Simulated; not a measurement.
Computed results, one entry a study.

## CdSe (F-43m): thermal expansion from first principles

The structure is cubic, space group F-43m (No. 216). Conventional cell: a = 6.284 Å, b = 6.284 Å, c = 6.284 Å, α = 90.00°, β = 90.00°, γ = 90.00°. Cd has 4 Se at 2.72 Å nearest. Nearest to Se lie 4 Cd at 2.72 Å. Farther neighbours and most contacts between anions are not listed.

* method: DFT RPBE, scalar-relativistic, plane waves, PAW
* program: unnamed code
* settings of one run: cutoff 487.2 eV, 12×12×12 k-mesh, fixed occupations, search for lower states off, highest temperature 800 K, 4×4×4 q-mesh, PAW set soft 2
* cost: 6 runs, 39 min in all on 8 threads of Arm Neoverse V1, shared host (the runs of this entry)
* notes: The program’s warnings: phonon interpolation lacks quadrupole term and thermal expansion settings.
* settings of these figures: RPBE, 487.2 eV, k 12×12×12, q 4×4×4
* volume expansion coefficient at 298 K: 30.48 1e-6/K
* C_P at 298 K: 24.45 J/mol-atom/K
* entropy at 298 K: 45.08 J/mol-atom/K
* isothermal bulk modulus at 298 K: 35.75 GPa
* Grüneisen parameter at 298 K: 0.8469
* volume at 298 K: 31.31 Å³/atom
* principal linear expansion coefficients at 298 K: 10.16, 10.16, 10.16 1e-6/K

Near room temperature CdSe expands by 30.5 × 10⁻⁶/K in volume by RPBE, with C_P = 24.4 J/(mol K) per mole of atoms and B_T = 35.7 GPa. C_P at room temperature is 98 % of the classical 3R an atom.

[Hosts, paths, dates, database ids (printed as entryN), source tags and the programs' standing remarks are cut or masked in the printed files.]

[A step with changed settings may run another functional than the one named; its input shows which.]
